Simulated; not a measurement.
# SiC (F-43m): Nb_Si, q = +1, part 2 of 2

How does the lattice of SiC (F-43m) respond to Nb_Si at charge +1, and which states lie at the filling edge? The model is a cell of 54 host atoms with 1 Si taken out and 1 Nb put in.

Plane-wave PAW DFT, r2SCAN; relaxation and single points of a defect supercell at fixed charge in a uniform background.

So far: The structure; Relaxation, r2SCAN.

**3. Levels and charges at this geometry**

Level of this step: plane-wave PAW DFT, r2SCAN; single point of a charged defect supercell on the structure relaxed with r2SCAN; PAW set soft_1.

This run also reports how far each state near the gap is spread, and the spin density at the nuclei.

qp1_M2.point/input.yaml

```yaml
crystal:
  checkpoint: "../qp1_M2.relax.run"
  host: checkpoint
total_charge: 1
basis:
  ecutwfc: 500
  xc_grid: 2
hamiltonian:
  xc: r2scan
  pseudopotentials: { kind: paw, paw: { folder: soft_1 } }
kpoints:
  mp_grid: { grid: [2, 2, 2], shift: [0.5, 0.5, 0.5] }
magnetization:
  spin_polarized: true
  initial_magnetization: 2
  spin_locking: { lock_magnetization: hard }
scf:
  occupations: { method: fixed }
  max_iter: 80
output:
  forces: true
  eigenvalues: true
  charged_corrections:
    epsilon: 7.06
    static_epsilon: 10.43
    defect_position: [0.333333, 0.666667, 0.666667]
  eigenstates: { localisation: true }
  populations: true
  efg: {}
checkpoint:
  read: "../qp1_M2.relax.run"
  write: "../qp1_M2.point.run"
  compress: false
  write_wavefunctions: false
  write_every: 100000
```

Run with:

```console
$ dft run input.yaml --threads 4 --pin off --max-ram 7536MiB --backend cpu --events-out ev --progress --plain --runs-dir out
```

Numbers of over 12 decimals in the logs are rounded to 6 here.

The program printed:

```text
[...]
crystal.checkpoint: the structure is that of <dir>, a `relax` run, at its step 9: its result, under r2scan at a charge of 1 e; 54 atoms read, 0 with a starting moment; crystal.structure_sha256 for this input is
Nb: output.efg is read without spin–orbit coupling, which moves field gradients at and beside such atoms by some per cent and up to a factor of two; PAW files take it under magnetization.noncollinear and magnetization.spin_orbit
[...]
Crystal: 54 atoms, lattice volume = 558.142 Å³
Basis set: ecut = 500 eV, 14163 PW (Γ), exchange–correlation on 144×144×144 points (8 copies of the dense FFT grid, shifted against one another)
Bands: 167, of which v1, the nominal top of the filled ones, is band 112 counted from 1 (111 counted from 0)
Symmetry: 1 space group operations
[...]
k-points: 4 of 8 (time reversal used)
[...]
Stability of the state it starts from, as read at its close in the collinear treatment: not read, because the mixer in use, unlike msr1, does not test its closes by its own steps (another_mixer); its run was given moments
Starting moments: Σ|m| = 2 μB on 54 of 54 sites; this step starts from the density that it was given
[...]
SCF iter   1: F=—  HF=-27996.539381 eV  |F-HF|=—  |Δ(HF+E_count)|=         —  Δρ=2.72e-7 (↑2.72e-7 ↓1.89e-7)  dr2=7.39e-10  dr2_τ=7.05e-12  dr2_m=2.47e-11  M=2.000 μB ∫|m|=2.029 μB  β_m=1.20  ethr=1.06e-12  ⟨swp⟩=3.5  Hψ=3159  notcnv=0
[...]
SCF iter   2: F=-27996.539381 eV  HF=-27996.539381 eV  |F-HF|=7.28e-12  |Δ(HF+E_count)|=  7.64e-11  Δρ=2.39e-7 (↑2.39e-7 ↓1.66e-7)  dr2=6.16e-10  dr2_τ=3.99e-12  dr2_m=1.25e-11  M=2.000 μB ∫|m|=2.029 μB  ethr=1.00e-12  ⟨swp⟩=2.0  Hψ=1509  notcnv=0
SCF 1 converged in 2 iterations: F = -27996.539381 eV  dr2 = 6.16e-10
[...]
this state was not tested for a lower state beside it, because the mixer in use, unlike msr1, does not test its closes by its own steps (another_mixer; see scf.mixing.algorithm and scf.lower_state_search)
SCF converged after 2 iterations
Magnetization: 2.0000 μB (113.0000 up, 111.0000 down)
Absolute magnetization: 2.0309 μB (∫|ρ↑−ρ↓|, with the PAW one-centre terms)
[...]
Per-site moments (μB) at R_I (Å): [(0.00351177, 0.775492), (0.035640, 0.775492), (0.00379246, 0.775613), [... 51 left out ...]
Free energy (F): -27996.539381 eV
[...]
Internal energy: -27996.539381 eV  (E = F + TS)
E sigma→0 (E₀):  -27996.539381 eV
Fermi energy:    10.647441 (↑ 11.757991, ↓ 9.536891) eV
[...]
--- Forces (eV/Å), atoms counted from 1 ---
  atom   1  Si     0.00219309    -0.00051267     0.00632728
  atom   2  C     -0.00271116     0.00111973    -0.00915910
  [... 2 atoms left out ...]
  atom   5  Si     0.00565458    -0.00042618     0.01092012
  [... 7 atoms left out ...]
  atom  13  Si     0.00448501     0.00683281     0.00575021
  [... 3 atoms left out ...]
  atom  17  Si     0.00387198    -0.00640444    -0.00082772
  atom  18  C     -0.00581351    -0.00008983    -0.00720718
  [... 6 atoms left out ...]
  atom  25  Si     0.00930330     0.00881156    -0.00139810
  [... 3 atoms left out ...]
  atom  29  Si    -0.00768597    -0.00194946    -0.00112012
  atom  30  C     -0.00652410     0.00543199     0.00908713
  [... 3 atoms left out ...]
  atom  34  C     -0.00231390     0.00696462     0.01060960
  atom  35  Nb     0.01350344     0.00095486    -0.00986876
  atom  36  C     -0.00686976     0.00165683     0.00499540
  [... 18 atoms left out ...]
  max |Σ_I F_I| component: 3.67e-3 eV/Å
--- PAW observables at the nuclei: V_zz in 10²¹ V/m², potentials from the cell's mean, atoms counted from 1 ---
  [... 8 lines on atoms farther from the defect left out ...]
  atom   5  Si V_zz =    -0.906810   η = 0.7500   by run symmetry: allowed
            electrostatic potential = -1361.889982 V   contact ρ = 12850.666725 e/Å³   contact ρ_s (e/Å³): all electrons +0.175953, valence +0.174667
  [... 14 lines on atoms farther from the defect left out ...]
  atom  13  Si V_zz =    +0.875710   η = 0.9557   by run symmetry: allowed
[...]
atom  17  Si V_zz =    -0.850896   η = 0.5216   by run symmetry: allowed
[...]
atom  18  C  V_zz =    -1.243054   η = 0.2052   by run symmetry: allowed
[...]
atom  25  Si V_zz =    +0.891234   η = 0.9340   by run symmetry: allowed
[...]
atom  29  Si V_zz =    -0.882675   η = 0.3806   by run symmetry: allowed
[...]
atom  30  C  V_zz =    -1.278859   η = 0.2539   by run symmetry: allowed
[...]
atom  34  C  V_zz =    -1.349661   η = 0.2950   by run symmetry: allowed
[...]
atom  35  Nb V_zz =    -2.479973   η = 0.9295   by run symmetry: allowed
[...]
atom  36  C  V_zz =    -1.415912   η = 0.0494   by run symmetry: allowed
[...]
--- Charged-cell corrections in eV (Makov–Payne, q = +1.000 e, ε = 7.060 of the electrons, 10.430 with the ions) ---
[...]
E_corr1          = +0.357746  (monopole, q²α_M/2εL)
  F Makov-Payne    = n/a  (the rows are of the electrons' constant alone; dft place-levels tells what screens the charge)
[...]
--- Band table (eV; the first three rows and the last of 8) ---
[...]
[... further k-points left out ...]
--- Löwdin populations: 54 sites ---
  site symbol       q [e]    m [muB]
     0     Si      2.9392     0.0060
     1      C      4.9429     0.0583
  [... 2 atoms left out ...]
     4     Si      2.9468     0.0246
  [... 7 atoms left out ...]
    12     Si      2.9404     0.0181
  [... 3 atoms left out ...]
    16     Si      2.9357     0.0137
    17      C      4.8991     0.0220
  [... 6 atoms left out ...]
    24     Si      2.9393     0.0159
  [... 3 atoms left out ...]
    28     Si      2.9359     0.0138
    29      C      4.8997     0.0231
  [... 3 atoms left out ...]
    33      C      4.9024     0.0214
    34     Nb     11.9566     0.3722
    35      C      4.9057     0.0110
  [... 18 atoms left out ...]
  spilling = 0.009865 (of n_electrons = 224.000000)
```

Run time: 53 s. Hardware: 4 threads of Arm Neoverse V1, shared host; peak memory 2.8 GiB.

States next to the filling edge at the first k-point, on the run's own zero (eigenstates.tsv). The participation number counts the atoms that a state is spread over, of 54; bands count from 0.

```
spin  band  energy (eV)  occupation  participation  largest share on  share
down   105        8.838        1.00           32.8               C42   0.08
down   106        8.858        1.00           37.4                C6   0.04
down   107        8.977        1.00           36.2               C36   0.08
down   108        9.061        1.00           40.6               C24   0.05
down   109        9.097        1.00           40.4               C32   0.05
down   110        9.537        1.00           36.0               C38   0.04
down   111        9.574        0.00           35.6               C10   0.04
down   112       12.125        0.00            4.2              Nb35   0.48
down   113       12.256        0.00            5.1              Nb35   0.43
down   114       12.460        0.00           37.1              Nb35   0.09
down   115       12.679        0.00           41.6              Nb35   0.08
  up   107        8.932        1.00           37.8               C36   0.07
  up   108        8.993        1.00           40.1               C54   0.05
  up   109        8.996        1.00           39.5               C32   0.06
  up   110        9.455        1.00           35.8               C10   0.04
  up   111        9.457        1.00           36.0               C38   0.04
  up   112       11.758        1.00            3.8              Nb35   0.50
  up   113       11.920        0.00            3.9              Nb35   0.49
  up   114       12.359        0.00           34.4              Nb35   0.10
  up   115       12.589        0.00           42.9              Nb35   0.07
  up   116       12.592        0.00           41.3              Nb35   0.08
  up   117       13.019        0.00           39.8              Nb35   0.09
```

Under r2SCAN at the first k-point of a 2×2×2 shifted mesh, the highest filled state is spin up, spread over 4 of 54 atoms, and the lowest empty one, 2.18 eV below it, is spin down, spread over 36 of 54 atoms.

Valence electrons by atom (Löwdin), nearest atoms first, with the excess over far atoms of the same element, which can also hold differences between inequivalent host sites (the log counts sites from 0):

```
atom  distance from the centre (Å)  electrons  excess
Nb35                          0.03     11.957       -
 C18                          2.02      4.899  -0.048
 C30                          2.02      4.900  -0.047
 C34                          2.04      4.902  -0.045
 C36                          2.05      4.906  -0.041
Si17                          3.10      2.936  -0.001
Si13                          3.10      2.940   0.004
 Si5                          3.10      2.947   0.010
```

The largest moments in the atoms' spheres: Nb35 0.16, C2 0.04, C44 0.04, C40 0.04, C10 0.03, C12 0.03 μB.

Contact couplings A = (2/3) μ0 ge μB gN μN ρs / (2S h), for each element's most abundant magnetic isotope:

```
atom  isotope  distance from the centre (Å)  contact spin density (e/Å³)  A (MHz)
Nb35     93Nb                          0.03                       -0.680    -55.3
 C42      13C                          4.75                        0.240     20.0
 C50      13C                          4.74                        0.184     15.3
 C20      13C                          4.75                        0.168     14.0
 C32      13C                          4.74                        0.165     13.8
 C24      13C                          4.75                        0.146     12.2
 Si5     29Si                          3.10                        0.176    -11.6
 C54      13C                          4.74                        0.136     11.3
Si47     29Si                          3.11                        0.167    -11.0
 C10      13C                          5.66                        0.126     10.5
```

From the caveats of place-levels on the r2SCAN run of this state at a 2×2×2 shifted mesh, each cut to its opening words:

- charge +1 (2 μB): it parts from the run at its places by a charge that spreads by about 2.7 Å along one vector (1.3 Å or more is wide), by its potential at epsilon 7.06, taken [...]
- charge +1 (2 μB): its alignment with the host at atomic sites is doubtful: the mean over the far sites moves by +0.1235 eV from their farther parts to their nearer, more than [...]
- charge +1 (2 μB): its moments are held at its close (magnetization.spin_locking), by a field of 1.140 eV a Bohr magneton, and its energy and levels are of the state that this [...]
- charge +1 (2 μB): filled levels lie above empty ones at the fixed electron count
- charge +1 (2 μB): flagged: stability check not made

**4. Summary of results**

| Property | Result |
| --- | --- |
| charge | +1 |
| total moment | 2.00 μB, locked in the input |
| energy over the lowest state of this charge, uncorrected | 2.30 eV |
| energy gained in the first finished relaxation of this state as set up | 3.36 eV, from the randomly displaced start |
| largest displacement from the ideal sites | 0.16 Å |
| neighbours of Nb35 | C 2.02, C 2.03, C 2.04, C 2.04, Si 3.08, Si 3.09, Si 3.09, Si 3.09, Si 3.10, Si 3.10, Si 3.11, Si 3.12, Si 3.12, Si 3.12 Å |
| move of Nb35 off its site | 0.03 Å |
| highest filled state at the first k-point | spin up, spread over 4 of 54 atoms |
| lowest empty state at the first k-point | 2.18 eV below it, spin down, spread over 36 of 54 atoms |

In words: At charge +1 the cell relaxes by 3.36 eV from its start (a figure that depends in part on that start) in its first finished relaxation; after the last one (r2SCAN) atoms stand up to 0.16 Å from the ideal sites; at the first k-point the highest filled state is spread over 4 of 54 atoms and the lowest empty one lies 2.18 eV below it. place-levels (r2SCAN) holds charge +1 at 0 μB (lowest) and 2 μB (2.21 eV over the lowest), and puts (+1/0) at 1.76 eV (with band filling) (no change of the lowest state) above the valence top, with a gap of 1.71 eV. Another run of this charge, with another spin or start, lies 2.30 eV lower under r2SCAN at a 2×2×2 shifted mesh, so this is not the ground state. The energy fell by 3.358 eV from the randomly displaced start; against the sites as typed, C36 ends farthest off, by 0.16 Å, once the mean shift is taken out. Under r2SCAN the spin or a carrier reads as spread out; as far as it is, those hyperfine couplings shrink as the cell grows and aren't those of a centre alone. Keep in mind: r2SCAN makes the gap too small and tends to spread out bound carriers.

[Logs are printed without paths, hosts, clocks, repeated set-up lines and the standing remarks that a program may print on its own settings, such as how far it seeks lower states.]

[Hosts, paths, dates, database ids (printed as entryN), source tags and the programs' standing remarks are cut or masked in the printed files.]

[A defect's name tells the site on which it was built; relaxed atoms can leave that site.]

[For some hosts the program warned that the k-mesh of the response run may be too coarse for force constants and the static dielectric constant; such warnings are not shown here.]
